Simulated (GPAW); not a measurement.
# GaN: plasmons and their dispersion

Wanted: the plasmon energy of GaN and how it moves with q. The cell comes from an older database entry, whose edges can differ from later determinations, mostly by under a per cent.

Main program and level: GPAW 26.7.0; DFT, PBE, plane-wave PAW (GPAW data sets), scalar-relativistic, RPA, finite momentum transfer.

This is a report of a sequence of runs, with most program output left out.

The database entry behind the starting cell differs from later determinations by our own check (about 0.3 % short, ideal inner coordinate), so it need not match the best structure at ambient conditions.

### Step 1. The starting structure

Symmetry: P6_3mc, No. 186, hexagonal system. The conventional cell has a = 3.180 Å, b = 3.180 Å, c = 5.166 Å, α = 90.00°, β = 90.00°, γ = 120.00°. Nearest to Ga lie 4 N at 1.94 to 1.95 Å. Nearest to N lie 4 Ga at 1.94 to 1.95 Å. Farther neighbours and most contacts between anions are not listed.

Structure file:

```cif
data_structure
_symmetry_space_group_name_H-M 'P 1'
_symmetry_Int_Tables_number 1
_cell_length_a 3.1800
_cell_length_b 3.1800
_cell_length_c 5.1660
_cell_angle_alpha 90.000
_cell_angle_beta 90.000
_cell_angle_gamma 120.000
_cell_volume 45.24
loop_
_atom_site_label
_atom_site_type_symbol
_atom_site_fract_x
_atom_site_fract_y
_atom_site_fract_z
_atom_site_occupancy
Ga1 Ga 0.66667 0.33333 0.50000 1
Ga2 Ga 0.33333 0.66667 0.00000 1
N3 N 0.66667 0.33333 0.87500 1
N4 N 0.33333 0.66667 0.37500 1
```

### Step 2. Ground state

First the ground state: is it a metal or has it a gap?

This step: DFT, PBE, plane-wave PAW (GPAW data sets), scalar-relativistic, ground state (GPAW 26.7.0).

Contents of gs.py:

```python
from ase import Atoms
from ase.dft.bandgap import bandgap
from gpaw import GPAW, PW, FermiDirac

atoms = Atoms(['Ga', 'Ga', 'N', 'N'],
              cell=[[3.180000000000, 0.000000000000, 0.000000000000],
                    [-1.590000000000, 2.753960784000, 0.000000000000],
                    [0.000000000000, 0.000000000000, 5.166000000000]],
              scaled_positions=[[0.666666666700, 0.333333333300, 0.500000000000],
                                [0.333333333300, 0.666666666700, 0.000000000000],
                                [0.666666666700, 0.333333333300, 0.875000000000],
                                [0.333333333300, 0.666666666700, 0.375000000000]],
              pbc=[True, True, True])
atoms.calc = GPAW(mode=PW(500), xc='PBE', kpts={'size': (12, 12, 5), 'gamma': True},
                  occupations=FermiDirac(0.05), maxiter=150, txt='gs.txt')
print('energy (eV)', atoms.get_potential_energy())
print('Fermi level (eV)', atoms.calc.get_fermi_level())
print('valence electrons', atoms.calc.get_number_of_electrons())
print('gap (eV)', bandgap(atoms.calc, output=None)[0])
print('direct gap (eV)', bandgap(atoms.calc, direct=True, output=None)[0])
atoms.calc.write('gs.gpw')
```

Command:

```
$ OMP_NUM_THREADS=1 python gs.py
```

Wall time 26 s (1 thread of Arm Neoverse V1, shared host); peak memory 0.17 GiB.

Read-outs, printed or worked out from the files:

- energy: -22.96 eV
- Fermi energy: 7.563 eV
- gap on the k-mesh: 1.943 eV
- direct gap on the mesh: 1.943 eV
- electrons: 16

There is a gap, 1.94 eV on this mesh (points off the mesh can give less).

### Step 3. Bands for the response

The response needs many more empty bands than the density does.

This step: DFT, PBE, plane-wave PAW (GPAW data sets), scalar-relativistic, bands at fixed density (GPAW 26.7.0).

Contents of nscf.py:

```python
from ase.dft.bandgap import bandgap
from gpaw import GPAW, FermiDirac

calc = GPAW('gs.gpw').fixed_density(kpts={'size': (15, 15, 8), 'gamma': True}, nbands=53, convergence={'bands': 47},
                                    occupations=FermiDirac(0.001), txt='nscf.txt')
print('gap (eV)', bandgap(calc, output=None)[0])
print('direct gap (eV)', bandgap(calc, direct=True, output=None)[0])
print('top band over the Fermi level (eV)', min(calc.get_eigenvalues(kpt=k)[46] for k in range(len(calc.get_ibz_k_points()))) - calc.get_fermi_level())
calc.write('full.gpw', mode='all')
```

Command:

```
$ OMP_NUM_THREADS=1 python nscf.py
```

It took 4.4 min on 1 thread; peak memory 0.39 GiB.

### Step 4. Loss at finite momentum

The inverse dielectric function at finite momentum is what electrons and inelastic X-rays measure.

This step: DFT, PBE, plane-wave PAW (GPAW data sets), scalar-relativistic, RPA, finite momentum transfer (GPAW 26.7.0).

Contents of eels.py:

```python
import numpy as np
from gpaw.response.df import DielectricFunction

df = DielectricFunction('full.gpw', frequencies={'type': 'nonlinear', 'domega0': 0.03, 'omega2': 8},
                        ecut=60,
                        eta=0.2,
                        nbands=47,
                        txt='df.txt')
for i, q_c in enumerate([[0.0666666667, 0.0000000000, 0.0000000000], [0.1333333333, 0.0000000000, 0.0000000000], [0.2000000000, 0.0000000000, 0.0000000000], [0.2666666667, 0.0000000000, 0.0000000000], [0.3333333333, 0.0000000000, 0.0000000000], [0.4000000000, 0.0000000000, 0.0000000000]]):
    df.get_eels_spectrum(xc='RPA', q_c=np.array(q_c), filename=f'eels_{i}.csv')
```

Command:

```
$ OMP_NUM_THREADS=1 python eels.py
```

Elapsed: 6.5 min, on 1 thread; peak memory 0.27 GiB.

This step gave:

```
centre of weight of the strongest loss peak in the window : 21.29 eV
```

The loss function −Im 1/ε(q,E) has structure finer than the step of the table below, so its rows give means over 1 eV, whole bins alone (the curve runs from 0 to 36 eV). Peaks (eV: height): q = 0.15 Å⁻¹ 21.9: 2.83; q = 0.30 Å⁻¹ 21.9: 2.64; q = 0.46 Å⁻¹ 22.2: 2.35; q = 0.61 Å⁻¹ 22.6: 1.99; q = 0.76 Å⁻¹ 22.3: 1.69.

The momentum lies along (0.87, 0.50, 0.00). The loss function −Im 1/ε(q,E) by energy loss; means over each step:

```csv
energy loss (eV),q = 0.15 Å⁻¹,q = 0.30 Å⁻¹,q = 0.46 Å⁻¹,q = 0.61 Å⁻¹,q = 0.76 Å⁻¹,q = 0.91 Å⁻¹
1,0.00194,0.00155,0.00127,0.00107,9.3e-4,8.2e-4
2,0.00985,0.00475,0.00310,0.00241,0.00201,0.00175
3,0.0307,0.0226,0.0109,0.00600,0.00394,0.00309
4,0.0399,0.0380,0.0307,0.0170,0.00989,0.00660
5,0.0441,0.0435,0.0426,0.0369,0.0243,0.0158
6,0.0745,0.0653,0.0573,0.0540,0.0489,0.0401
7,0.115,0.109,0.101,0.0894,0.0802,0.0723
8,0.142,0.142,0.137,0.128,0.114,0.103
9,0.182,0.168,0.152,0.144,0.133,0.123
10,0.234,0.215,0.193,0.169,0.157,0.144
11,0.217,0.219,0.214,0.196,0.173,0.167
12,0.203,0.206,0.209,0.215,0.222,0.219
13,0.246,0.251,0.264,0.272,0.275,0.276
14,0.333,0.338,0.338,0.340,0.339,0.339
15,0.406,0.419,0.435,0.452,0.459,0.453
16,0.530,0.552,0.576,0.595,0.601,0.597
17,0.699,0.700,0.705,0.703,0.693,0.682
18,1.07,1.06,1.04,0.998,0.934,0.818
19,1.70,1.62,1.48,1.29,1.06,0.836
20,2.31,2.07,1.77,1.46,1.19,0.960
21,2.69,2.37,1.98,1.64,1.36,1.10
22,2.70,2.56,2.28,1.91,1.60,1.32
23,2.04,2.11,2.11,1.94,1.62,1.32
24,1.36,1.44,1.53,1.54,1.43,1.20
25,0.999,1.05,1.13,1.20,1.19,1.08
26,0.961,0.991,1.04,1.11,1.19,1.18
27,0.871,0.914,0.989,1.10,1.20,1.31
28,0.591,0.629,0.698,0.809,0.949,1.10
29,0.364,0.414,0.487,0.590,0.713,0.839
30,0.328,0.353,0.405,0.481,0.569,0.671
31,0.354,0.381,0.425,0.483,0.555,0.648
32,0.406,0.422,0.446,0.491,0.547,0.596
33,0.366,0.379,0.405,0.444,0.493,0.546
34,0.349,0.372,0.404,0.437,0.474,0.518
35,0.345,0.355,0.381,0.413,0.447,0.479
```

### Step 5. Loss with ALDA

The adiabatic LDA kernel adds short-range exchange and correlation to the response; in crystals it binds no excitons.

This step: DFT, PBE, plane-wave PAW (GPAW data sets), scalar-relativistic, linear-response TDDFT with the ALDA kernel, finite momentum transfer (GPAW 26.7.0).

Edit eels.py of step 4 so:

```diff
@@ -9,2 +9,2 @@
 for i, q_c in enumerate([[0.0666666667, 0.0000000000, 0.0000000000], [0.1333333333, 0.0000000000, 0.0000000000], [0.2000000000, 0.0000000000, 0.0000000000], [0.2666666667, 0.0000000000, 0.0000000000], [0.3333333333, 0.0000000000, 0.0000000000], [0.4000000000, 0.0000000000, 0.0000000000]]):
-    df.get_eels_spectrum(xc='RPA', q_c=np.array(q_c), filename=f'eels_{i}.csv')
+    df.get_eels_spectrum(xc='ALDA', q_c=np.array(q_c), filename=f'eels_{i}.csv')
```

Command:

```
$ OMP_NUM_THREADS=1 python eels.py
```

It took 6.8 min on 1 thread; peak memory 0.54 GiB.

This step gave:

| Property | Result |
| --- | --- |
| centre of weight of the strongest loss peak in the window | 21.30 eV |

The loss function −Im 1/ε(q,E) has structure finer than the step of the table below, so its rows give means over 2 eV, whole bins alone (the curve runs from 0 to 36 eV). Peaks (eV: height): q = 0.15 Å⁻¹ 21.9: 2.91; q = 0.30 Å⁻¹ 21.9: 2.73; q = 0.46 Å⁻¹ 22.0: 2.44; q = 0.61 Å⁻¹ 22.3: 2.07; q = 0.76 Å⁻¹ 22.2: 1.78.

The momentum lies along (0.87, 0.50, 0.00). Loss function −Im 1/ε(q,E) against energy loss; means over each step:

```csv
energy loss (eV),q = 0.15 Å⁻¹,q = 0.30 Å⁻¹,q = 0.46 Å⁻¹,q = 0.61 Å⁻¹,q = 0.76 Å⁻¹,q = 0.91 Å⁻¹
2,0.0124,0.00697,0.00380,0.00269,0.00222,0.00196
4,0.0379,0.0361,0.0291,0.0191,0.0116,0.00807
6,0.0747,0.0699,0.0636,0.0593,0.0540,0.0459
8,0.147,0.142,0.140,0.132,0.124,0.116
10,0.213,0.206,0.191,0.175,0.168,0.162
12,0.198,0.207,0.217,0.228,0.238,0.247
14,0.320,0.329,0.343,0.357,0.370,0.378
16,0.533,0.554,0.584,0.612,0.636,0.645
18,1.09,1.09,1.08,1.05,0.961,0.852
20,2.33,2.10,1.80,1.50,1.24,1.01
22,2.65,2.51,2.27,1.94,1.64,1.38
24,1.42,1.50,1.57,1.57,1.44,1.23
26,0.984,1.02,1.07,1.15,1.22,1.25
28,0.622,0.666,0.740,0.848,0.973,1.10
30,0.381,0.411,0.462,0.536,0.618,0.708
32,0.443,0.454,0.477,0.518,0.568,0.618
34,0.380,0.396,0.421,0.451,0.485,0.521
```

The centre of weight of the strongest loss peak stays at 21.3 eV, at about the same cost with the bands' step included (this step alone took 6.8 min, against 6.5 min).

### Step 6. Results

```json
{
  "centre of weight of the strongest loss peak in the window (loss at finite momentum, q = 0.15 per Å)": "21.3 eV",
  "centre of weight of the strongest loss peak in the window (loss with ALDA, q = 0.15 per Å)": "21.3 eV"
}
```

What this shows: The centre of weight of the loss peak changes by under 1 % in “loss with ALDA”. At q = 0.15 Å⁻¹ the loss function has distinct maxima near 21.9 eV. Loss at finite momentum: the centre of weight of the main loss peak, taken over the points above half height, moves from 21.3 eV at q = 0.15 Å⁻¹ to 23.0 eV at 0.76 Å⁻¹. Loss with ALDA: the centre of weight of the main loss peak, taken over the points above half height, moves from 21.3 eV at q = 0.15 Å⁻¹ to 22.9 eV at 0.76 Å⁻¹. Heights and fine structure depend on the k-mesh and the broadening typed. The window ends at 36 eV, and stronger loss can lie above it. Excitons are missing, and the PBE gap shifts the onset of loss.

[Machine, clock and banner lines and Python warnings are left out of the logs.]

[Logs are printed without paths, hosts, clocks, repeated set-up lines and the standing remarks that a program may print on its own settings, such as how far it seeks lower states.]

[Hosts, paths, dates, database ids (printed as entryN), source tags and the programs' standing remarks are cut or masked in the printed files.]
